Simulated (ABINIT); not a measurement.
NaCoO2 (R-3m), treated twice.

```
Na Co O
1.0
     1.44068    0.83178    5.14666
    -1.44068    0.83178    5.14666
     0.00000   -1.66356    5.14666
Na Co O
1 1 2
Direct
  0.00000 0.00000 0.00000
  0.50000 0.50000 0.50000
  0.23059 0.23059 0.23059
  0.76941 0.76941 0.76941
```

The cell and positions are those that the Materials Project relaxed with its own functionals (PBE, PBE+U or r2SCAN), kept fixed.

The first (ABINIT, G0W0 on PBEsol, norm-conserving files, 4×4×4 mesh, 43 bands, screening to 106.1 eV, Godby-Needs plasmon pole) moved the gap on the mesh from 0.79 eV to 1.75 eV.

**Question.** What gap does the second give (ABINIT, evGW on PBEsol, norm-conserving files, 4×4×4 mesh, 43 bands, screening to 106.1 eV, Godby-Needs plasmon pole, carried to self-consistency)?

2.73 eV, that is +0.97 eV from the first. Updating W too weakens the screening and widens the gap further.

The 4×4×4 mesh is coarse for this cell, which bears on the long-range parts of exchange and screening.

In the updated screening the q = 0 part is built from Kohn-Sham bands under a rigid shift, the other q from the quasiparticle levels.

Measured cost of this study's runs, whether or not they are used above (ABINIT, PBEsol, NaCoO2, 4 atoms, cutoff 42 Ha), all on 8 MPI ranks of Arm Neoverse V2, shared host:

| run | k-mesh | bands | screening cutoff | frequencies | runs | wall time |
| --- | --- | --- | --- | --- | --- | --- |
| SCF | 8×8×8 | – | – | – | 1 | 62 s |
| states at fixed density | 4×4×4 | 47 | – | – | 1 | 11 s |
| screening | 4×4×4 | 43 | 3.9 Ha | plasmon pole | 1 | 22 s |
| G0W0 self-energy | 4×4×4 | 43 | 3.9 Ha | plasmon pole | 1 | 5.6 s |
| screening, one cycle | 4×4×4 | 43 | 3.9 Ha | plasmon pole | 8 | 4.3 to 23 s each |
| evGW self-energy, one cycle | 4×4×4 | 43 | 3.9 Ha | plasmon pole | 4 | 78 to 84 s each |

Each time is that of one step. Some steps read the files of earlier runs, which need not all be listed here.

[Paths, hosts, dates, memory and timing lines, banners, echoed tables and standing remarks are left out of the program output.]

[Logs are printed without paths, hosts, clocks, repeated set-up lines and the standing remarks that a program may print on its own settings, such as how far it seeks lower states.]

[Runs of the session that timed out or met a known fault of the program may be left out.]

[Hosts, paths, dates, database ids (printed as entryN), source tags and the programs' standing remarks are cut or masked in the printed files.]

[G0W0 gaps are taken among the corrected bands and points alone; a level outside them can change the order at an edge.]

[Where the unnamed code stands beside ABINIT at settings called matched, ABINIT's density can come from a denser mesh and the files from another edition; pairs whose starting gaps differed by over 0.03 eV were left out, so agreement reads better than it is.]
